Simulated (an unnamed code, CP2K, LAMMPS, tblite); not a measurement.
**Codes compared on Li+ BF4- in ethylene carbonate and trimethyl phosphate at 350 K (137 atoms)**

Wanted: errors of other methods on Li+ BF4- in ethylene carbonate and trimethyl phosphate at 350 K (137 atoms). A plane-wave run serves as the reference.

Method: Kohn-Sham DFT, PBE, PAW, plane waves, in the unnamed code.

### Step 1. The structure

The cell holds 137 atoms: 27 C, 32 O, 5 P, 61 H, 2 B, 8 F and 2 Li. Its edges and angles: a = 11.660 Å, b = 11.660 Å, c = 11.660 Å, α = 90.0°, β = 90.0°, γ = 90.0°. 4 ethylene carbonate, 5 trimethyl phosphate, 2 Li+, 2 BF4- placed at random, at 1.3 g/cm³; overlaps pushed apart, then 10 ps at 550 K with stiff harmonic cages for PF6 and BF4 with UFF radii; Joung-Cheatham ions (J. Phys. Chem. B 112, 9020 (2008)); MMFF94 bonds, angles, torsions, charges and radii (Halgren, J. Comput. Chem. 17, 490 (1996)) in harmonic and 12-6 forms; charges of ions scaled by 0.8. Snapshot after 30 ps at 350 K and fixed volume.

### Step 2. Reference: unnamed code, plane waves

The PAW files are the set soft_2.

The input, input.yaml:

```yaml
crystal:
  lattice:
    - [11.66004, 0.0, 0.0]
    - [0.0, 11.66004, 0.0]
    - [0.0, 0.0, 11.66004]
  atoms:
    - { symbol: C, position: [0.80273, 0.15782, 0.53864] }
    - { symbol: O, position: [0.84273, 0.04357, 0.56773] }
    - { symbol: P, position: [0.94701, 0.03517, 0.66024] }
    - { symbol: O, position: [0.92695, 0.08973, 0.77705] }
    [... 127 atom lines left out ...]
    - { symbol: F, position: [0.06749, 0.53659, 0.75708] }
    - { symbol: F, position: [0.22599, 0.4394, 0.68079] }
    - { symbol: F, position: [0.19538, 0.62081, 0.63833] }
    - { symbol: F, position: [0.08514, 0.49571, 0.55434] }
    - { symbol: Li, position: [0.0298, 0.50478, 0.39561] }
    - { symbol: Li, position: [0.35676, 0.09069, 0.99978] }
kpoints:
  mp_grid: { grid: [1, 1, 1] }
hamiltonian:
  xc: pbe
scf:
  occupations: { method: fermi_dirac, width: 0.05 }
output:
  forces: true
  eigenvalues: true
  populations: true
  stress: true
```

Command:

```
> dft run input.yaml --threads 4 --pin off --max-ram 8192MiB --backend cpu --events-out ev --progress --plain --runs-dir out
```

Output:

```text
[...]
Pseudopotentials: kind: paw
Pseudopotential: C, paw, valence charge 4, recommended cutoff 420 eV (normal), C.paw
Pseudopotential: O, paw, valence charge 6, recommended cutoff 420 eV (normal), O.paw
Pseudopotential: P, paw, valence charge 5, recommended cutoff 420 eV (normal), P.paw
Pseudopotential: H, paw, valence charge 1, recommended cutoff 420 eV (normal), H.paw
Pseudopotential: B, paw, valence charge 3, recommended cutoff 420 eV (normal), B.paw
Pseudopotential: F, paw, valence charge 7, recommended cutoff 420 eV (normal), F.paw
Pseudopotential: Li, paw, valence charge 3, recommended cutoff 420 eV (normal), Li.paw
[... 5 lines on functional and potentials left out ...]
Crystal: 137 atoms, lattice volume = 1585.259 Å³
Basis set: ecut = 420 eV, 31103 PW (Γ), exchange–correlation on 160×160×160 points (8 copies of the dense FFT grid, shifted against one another)
Bands: 364, of which v1, the nominal top of the filled ones, is band 227 counted from 1 (226 counted from 0)
Symmetry: 1 space group operations
Space group: P1 (ITA 1), of the structure as read, at distance tolerance 1.2e-4 Å
k-points: 1
[... 15 lines on functional and potentials left out ...]
Initial density: superposition of atomic densities (neutral atoms: chi_scale 0, normalization atom), corrected by the library's trained network
Initial wavefunctions: pseudopotential atomic-orbital guess
[...]
SCF iter   1: F=—  HF=-36875.322593 eV  |F-HF|=—  |Δ(HF+E_count)|=         —  Δρ=4.81e-3  dr2=4.31e-1  ethr=1.77e-3  ⟨swp⟩=7.0  Hψ=1769  notcnv=0  defer=110
preconditioner: auto → Resta (q_TF=auto, 2.215 Å⁻¹)  ε∞=2.4  [insulator: Δε(μ)=5.216 eV  Ē_g=16.816 eV  σ=0.050 eV  W_gap=1.00  n_scr=256 (ndim 8)  ℏωp=19.8 eV  f_vac=0.285  D(μ)=0.00/eV (n_scr^D=0)  ε∞_Penn≈2.4]
[...]
SCF iter  10: F=—  HF=-36875.223222 eV  |F-HF|=—  |Δ(HF+E_count)|=   1.52e-7  Δρ=2.99e-6  dr2=1.34e-7  ethr=2.20e-11  ⟨swp⟩=19.0  Hψ=2593  notcnv=0
SCF iter  11: F=-36875.223222 eV  HF=-36875.223222 eV  |F-HF|=1.71e-8  |Δ(HF+E_count)|=   4.76e-8  Δρ=1.05e-6  dr2=1.89e-8  ethr=2.20e-11  ⟨swp⟩=5.0  Hψ=1287  notcnv=0
SCF 1 converged in 11 iterations: F = -36875.223222 eV  dr2 = 1.89e-8
[...]
SCF converged after 11 iterations
Free energy (F): -36875.223222 eV
Harris-Foulkes:  -36875.223222 eV  (|F-HF|=1.71e-8)
Internal energy: -36875.223222 eV  (E = F + TS)
E sigma→0 (E₀):  -36875.223222 eV
Fermi energy:    1.403903 eV
--- Per-component energies (eV) ---
[...]
Σ components = -36875.223222   (vs F -36875.223222, Δ=0.00e0)
--- Forces (eV/Å), atoms counted from 1 ---
  atom   1  C     -0.14199794     0.62184906    -1.81009785
  atom   2  O      0.76893147     1.16421785     0.60761144
  atom   3  P     -1.81803300    -0.91378304     1.96096007
  atom   4  O      0.54552752    -1.05844832    -2.20649110
[...]
atom 137  Li     0.89246927    -0.04916262     0.01462081
  max |Σ_I F_I| component: 3.35e-5 eV/Å
--- Stress (GPa, compression-positive) ---
        1.788853       0.038476       0.377830
        0.038476       3.007061       0.461756
        0.377831       0.461758       2.596647
  P = ⅓ Tr σ = 2.4642 GPa (24.642 kbar)
--- Band table (eV) ---
  k-point 0: bands = ["-43.9285", "-43.5123", "-24.6568", "-24.4335", [... 348 levels ...], "10.8230", "10.8895", "10.9322", "10.9907", "11.0172", "11.0270", "11.1095", "11.1367", "11.2089", "11.2616", "11.2823", "11.3522"]
--- Löwdin populations: 137 sites ---
  site symbol       q [e]
     0      C      4.2301
     1      O      6.5244
     2      P      2.9236
[...]
136     Li      2.2449
  spilling = 0.014544 (of n_electrons = 454.000000)
```

Run time: 32 s. Hardware: 4 threads of Arm Neoverse V1, shared host; peak memory 2 GiB.

In the SCF lines HF is the Harris–Foulkes energy and dr2 the Hartree energy of the density residual, in eV; the loop may stop once dr2 is under the threshold and the program's other checks hold. Hψ counts applications of the Hamiltonian.

The run gave:

| Quantity | Value |
| --- | --- |
| free energy | -36875.2232 eV |
| free energy per atom | -269.1622 eV/atom |
| SCF cycles | 11 |
| pressure | 2.464 GPa |
| r.m.s. force component | 1.052 eV/Å |
| longest force | 4.472 eV/Å |
| Fermi energy | 1.404 eV |
| gap (highest filled to lowest empty level) | 5.131 eV |
| spilling of the projection | 0.01454 |

Neighbours are counted within 1.34 Å (H-C), 1.73 Å (O-C), 2.08 Å (O-P), 2.27 Å (O-Li), 1.85 Å (C-C), 1.72 Å (F-B), 2.46 Å (F-Li).

Length of the force by element and coordination:

```
element  coordination  atoms  mean length of the force (eV/Å)  spread  least   most
      B           all      2                             1.15   0.669  0.485   1.82
      C           all     27                             2.15   0.896  0.915   3.88
      C             3      4                             2.03    1.02   1.11   3.68
      C             4     23                             2.17   0.870  0.915   3.88
      F           all      8                             2.03    1.09  0.658   3.85
      F             1      5                             1.37   0.562  0.658   2.05
      F             2      3                             3.12   0.868   1.90   3.85
      H           all     61                             1.06   0.565  0.286   3.61
     Li           all      2                            0.696   0.198  0.498  0.894
     Li             4      1                            0.894       0  0.894  0.894
     Li             5      1                            0.498       0  0.498  0.498
      O           all     32                             1.83    1.03  0.354   4.47
      O             1      4                             2.12    1.05  0.354   3.10
      O             2     27                             1.78    1.03  0.419   4.47
      O             3      1                             2.16       0   2.16   2.16
      P           all      5                             2.33    1.03  0.633   3.55
```

Löwdin charges by element and coordination (they lack the spilled electrons, 0.048 e an atom on average):

```
element  coordination  atoms  mean charge (e)  spread   least     most
      B           all      2            0.879  0.0079   0.871    0.887
      C           all     27          -0.0393   0.321  -0.248    0.720
      C             3      4            0.712  0.0079   0.701    0.720
      C             4     23            -0.17  0.0756  -0.248  -0.0578
      F           all      8           -0.388  0.0123  -0.409   -0.372
      F             1      5           -0.390  0.0122  -0.409   -0.373
      F             2      3           -0.385  0.0118  -0.401   -0.372
      H           all     61            0.206  0.0191   0.165    0.256
     Li           all      2            0.771  0.0159   0.755    0.787
     Li             4      1            0.755       0   0.755    0.755
     Li             5      1            0.787       0   0.787    0.787
      O           all     32           -0.488   0.172  -0.821   -0.231
      O             1      4           -0.695   0.171  -0.806   -0.399
      O             2     27           -0.455   0.153  -0.821   -0.231
      O             3      1           -0.549       0  -0.549   -0.549
      P           all      5             2.10  0.0244    2.08     2.14
```

The levels nearest the highest filled one (over half full), pooled over k-points and spins:

```
level less the highest filled one (eV)  occupation
                                -0.396           2
                                -0.319           2
                                -0.274           2
                                -0.241           2
                                -0.187           2
                                     0           2
                                  5.13           0
                                  5.25           0
                                  5.29           0
                                  5.42           0
                                  5.51           0
                                  5.71           0
```

### Step 3. Structure statistics

Density 1.30 g/cm³, 11.57 Å³ an atom.

Pair distribution functions g(r), in bins of 0.2 Å:

```
r (Å)  total   H-H   H-O    H-C   H-F   H-P   H-B
 1.00   2.11  0.00  0.00  12.05  0.00  0.00  0.00
 1.20   1.50  0.00  0.00   7.55  0.00  0.00  0.00
 1.40   1.52  0.00  0.00   0.00  0.00  0.00  0.00
 1.60   0.52  0.25  0.00   0.00  0.00  0.00  0.00
 1.80   1.13  5.33  0.18   0.00  0.00  0.00  0.00
 2.00   0.95  0.17  3.69   0.28  0.00  0.00  0.00
 2.20   0.88  0.55  0.90   1.06  0.25  0.00  0.00
 2.40   0.47  0.75  0.50   0.00  0.00  0.00  0.00
 2.60   0.91  0.56  0.86   0.16  1.32  3.30  0.00
 2.80   0.75  0.66  1.33   0.68  0.97  2.10  0.00
 3.00   0.83  0.95  0.90   0.68  1.01  1.15  0.00
 3.20   0.88  0.81  1.08   0.94  1.25  1.59  1.51
 3.40   0.85  0.73  0.56   0.82  1.14  2.48  1.76
 3.60   0.92  0.63  0.85   1.18  1.39  1.12  2.38
 3.80   1.02  0.91  1.07   1.08  1.16  0.99  1.11
 4.00   1.05  1.29  1.23   0.86  0.72  0.38  1.96
 4.20   1.17  1.39  1.32   1.15  0.87  0.59  1.50
 4.40   1.07  1.02  1.23   1.17  0.93  1.18  0.00
 4.60   1.15  1.09  1.18   1.21  1.29  0.99  1.73
 4.80   1.03  1.09  0.83   1.38  1.07  0.46  1.13
 5.00   1.11  0.93  1.04   1.19  1.34  1.06  0.62
 5.20   0.99  0.95  0.84   0.97  1.48  1.29  1.53
 5.40   0.99  0.96  0.94   0.96  0.93  1.20  0.71
 5.60   0.97  1.12  0.93   0.89  0.57  1.06  0.99
```

Bonds by pair of elements; cutoffs follow the first minimum of g(r), held within bounds set by covalent radii, and pairs that aren't listed don't count as bonded:

```
pair A-B  cutoff (Å)  bonds  mean length (Å)  spread (Å)  shortest (Å)  B about A  A about B
     H-C        1.34     61             1.09        0.03          1.01          1       2.26
     O-C        1.73     35             1.38       0.071          1.20       1.09       1.30
     O-P        2.08     20             1.59       0.061          1.43      0.625          4
    O-Li        2.27      6             2.00       0.092          1.88      0.188          3
     C-C        1.85      4             1.49       0.033          1.46      0.296      0.296
     F-B        1.72      8             1.39       0.024          1.37          1          4
    F-Li        2.46      3             2.03       0.063          1.96      0.375        1.5
```

How many atoms have how many bonded neighbours:

```
element  mean   1   2  3   4  5
      B     4   0   0  0   2  0
      C  3.85   0   0  4  23  0
      F  1.38   5   3  0   0  0
      H     1  61   0  0   0  0
     Li   4.5   0   0  0   1  1
      O  1.91   4  27  1   0  0
      P     4   0   0  0   5  0
```

Rings of the network by King's shortest-path rule, up to 12 atoms, one path for each pair of neighbours; H, halogens, alkali and alkaline-earth atoms are left out, and the last column divides by all other atoms, bonded or not:

```
ring size (atoms)  rings  per network atom
                5      4             0.061
```

### Step 4. What was run beside it

The programs:
- CP2K 2026.2: Gaussian basis with GTH pseudopotentials and a plane-wave density; labels give functional, basis (MOLOPT sets; SR short-range, UZH the newer set with its own potentials), grid cutoff/relative cutoff and solver (OT: orbital transformation; TRS4, TC2, SIGN: linear-scaling purification with its sparsity filter), or its built-in tight binding.
- tblite 0.8.0: extended tight binding, driven from Python.

All use the same cell and atoms; the electronic-structure runs use the same k-mesh, and an electronic temperature of 580 K (0.05 eV) where levels are smeared.

Differences are against the plane-wave reference, forces as r.m.s. over components; share is that over the reference's r.m.s. force, slope the least-squares factor from reference forces to these. Total energies of different programs have different zeros and aren't compared.

```
                                                                      run  Δ force, r.m.s. (meV/Å)  share (%)  slope  Δ pressure (GPa)  Δ gap (eV)  cores  CPU time  memory (GiB)
                                                                reference                        -          -      -                 -           -      4   1.8 min           2.0
                    CP2K PBE, DZVP-MOLOPT-SR, 1120/50 Ry, diagonalisation                      135       12.9  1.048             0.726       0.113      1         -             -
            CP2K PBE, DZVP-MOLOPT-SR, 560/50 Ry, diagonalisation (coarse)                      143       13.6  1.051             0.731       0.113      4         -             -
                     CP2K PBE, DZVP-MOLOPT-SR, 800/50 Ry, diagonalisation                      135       12.8  1.048             0.728       0.113      2         -             -
CP2K PBE, SZV-MOLOPT-SR, 800/50 Ry, TRS4 filter 1e-03, SCF 1e-04 (coarse)                     2292        218  1.166              18.3           -      2         -             -
CP2K PBE, SZV-MOLOPT-SR, 800/50 Ry, TRS4 filter 1e-04, SCF 1e-05 (coarse)                     2205        210  1.191              17.5           -      2         -             -
CP2K PBE, SZV-MOLOPT-SR, 800/50 Ry, TRS4 filter 1e-05, SCF 1e-06 (coarse)                     2203        209  1.183              17.0           -      2         -             -
             CP2K PBE, SZV-MOLOPT-SR, 800/50 Ry, diagonalisation (coarse)                     2200        209  1.187              17.1       -1.75      2         -             -
                                                          tblite GFN1-xTB                      322       30.6  0.930             -2.46           -      1         -             -
```

Rows marked coarse were listed beforehand as settings not expected to be converged; some can still land near the reference.

CPU time is summed over cores on a shared host, where runs went side by side, so it is rough.

Runs without a result: CP2K GFN1-xTB, diagonalisation (not converged).

Mean charges by element (e), by run and scheme:

```
                                                  run     scheme      C      O      P      H      B      F
                                            reference     Löwdin  -0.04  -0.49  +2.10  +0.21  +0.88  -0.39
CP2K PBE, DZVP-MOLOPT-SR, 1120/50 Ry, diagonalisation   Mulliken  -0.03  -0.24  +0.77  +0.08  +0.37  -0.30
CP2K PBE, DZVP-MOLOPT-SR, 1120/50 Ry, diagonalisation  Hirshfeld  +0.01  -0.15  +0.52  +0.05  +0.23  -0.20
 CP2K PBE, DZVP-MOLOPT-SR, 560/50 Ry, diagonalisation   Mulliken  -0.03  -0.24  +0.77  +0.08  +0.37  -0.30
 CP2K PBE, DZVP-MOLOPT-SR, 560/50 Ry, diagonalisation  Hirshfeld  +0.01  -0.15  +0.52  +0.05  +0.23  -0.20
 CP2K PBE, DZVP-MOLOPT-SR, 800/50 Ry, diagonalisation   Mulliken  -0.03  -0.24  +0.77  +0.08  +0.37  -0.30
 CP2K PBE, DZVP-MOLOPT-SR, 800/50 Ry, diagonalisation  Hirshfeld  +0.01  -0.15  +0.52  +0.05  +0.23  -0.20
                                      tblite GFN1-xTB   Mulliken  +0.26  -0.38  +0.53  +0.05  +0.74  -0.39
```

The reference's Löwdin charges lack the electrons that the projection spills, 0.048 e an atom on average.

Within one program, basis, potentials and functional, energies share a zero. Each run against its twin at the usual cutoff or grid and solver:

```
                                                             run                                        twin  Δ energy (meV/atom)  Δ force, r.m.s. (meV/Å)
           CP2K PBE, DZVP-MOLOPT-SR, 1120/50 Ry, diagonalisation  DZVP-MOLOPT-SR, 800/50 Ry, diagonalisation               0.0283                     22.0
            CP2K PBE, DZVP-MOLOPT-SR, 560/50 Ry, diagonalisation  DZVP-MOLOPT-SR, 800/50 Ry, diagonalisation               -0.087                     38.6
CP2K PBE, SZV-MOLOPT-SR, 800/50 Ry, TRS4 filter 1e-03, SCF 1e-04   SZV-MOLOPT-SR, 800/50 Ry, diagonalisation                 29.1                      441
CP2K PBE, SZV-MOLOPT-SR, 800/50 Ry, TRS4 filter 1e-04, SCF 1e-05   SZV-MOLOPT-SR, 800/50 Ry, diagonalisation                 4.19                      241
CP2K PBE, SZV-MOLOPT-SR, 800/50 Ry, TRS4 filter 1e-05, SCF 1e-06   SZV-MOLOPT-SR, 800/50 Ry, diagonalisation                0.176                     61.2
```

### Step 5. What came out

| Quantity | Value |
| --- | --- |
| reference r.m.s. force component | 1.05 eV/Å |
| nearest in forces | a tie at 13 % of 2 runs: CP2K PBE, DZVP-MOLOPT-SR, 1120/50 Ry, diagonalisation; CP2K PBE, DZVP-MOLOPT-SR, 800/50 Ry, diagonalisation |
| farthest in forces | CP2K PBE, SZV-MOLOPT-SR, 800/50 Ry, TRS4 filter 1e-03, SCF 1e-04 (coarse), 218 % |

What this shows: The PBE runs in local orbitals, coarse settings apart, differ by 13 % in each run; basis, grid and potentials can all enter. Tight binding differs by 31 % (tblite GFN1-xTB); it is another model, with fitted parameters of its own, and the xTB methods hold dispersion. Runs with settings chosen to be coarse differ by 14 % (CP2K PBE, DZVP-MOLOPT-SR, 560/50 Ry, diagonalisation) to 218 % (CP2K PBE, SZV-MOLOPT-SR, 800/50 Ry, TRS4 filter 1e-03, SCF 1e-04), their programs' other errors included. The tblite GFN1-xTB pressure misses by -2.5 GPa. At the same functional, gaps differ from the reference's 5.13 eV by between -1.75 and +0.11 eV. In pressure, CP2K PBE, SZV-MOLOPT-SR, 800/50 Ry, TRS4 filter 1e-03, SCF 1e-04 misses by +18.3 GPa, at the same functional. Charges hang on model, scheme and program or settings: among these rows the mean for P runs from +0.52 to +2.10 e. With TRS4, tightening the sparsity filter from 1e-03 to 1e-05, and the SCF threshold with it, takes the force difference from the cubic solver from 441 to 61 meV/Å. In the reference: filled and empty levels are parted by 5.13 eV (at Γ alone); a semilocal functional tends to put such gaps too low. In a disordered cell it changes from sample to sample and from frame to frame. In the reference: mean Löwdin charges: B +0.88, C -0.04, F -0.39, H +0.21, Li +0.77, O -0.49 e (they miss 1.5 % of the electrons, so they add up to more than the cell's charge). Periodic xTB results under one method name differ between programs and library versions. The network of contacts between molecules at the start is that of the classical potential that made the cell, and needn't be the one that DFT or experiment would give. The reference's PBE has no dispersion term, which matters for the binding between molecules or layers. The density was typed from a rule of thumb and may lie off the real one at this temperature. The electronic-structure runs sample only Γ, in a cell whose shortest periodic width is 12 Å.

[Also dropped from logs without a mark: logging warnings of Python, and SIESTA's first energy breakdown and zero terms.]

[Logs are printed without paths, hosts, clocks, repeated set-up lines and the standing remarks that a program may print on its own settings, such as how far it seeks lower states.]

[Hosts, paths, dates, database ids (printed as entryN), source tags and the programs' standing remarks are cut or masked in the printed files.]

[The MMFF94 radii named for the starting cell were scaled by 0.96; in molecules described by MMFF94, hydrogen bound to N, O or S took a small fixed 12-6 site in their place.]
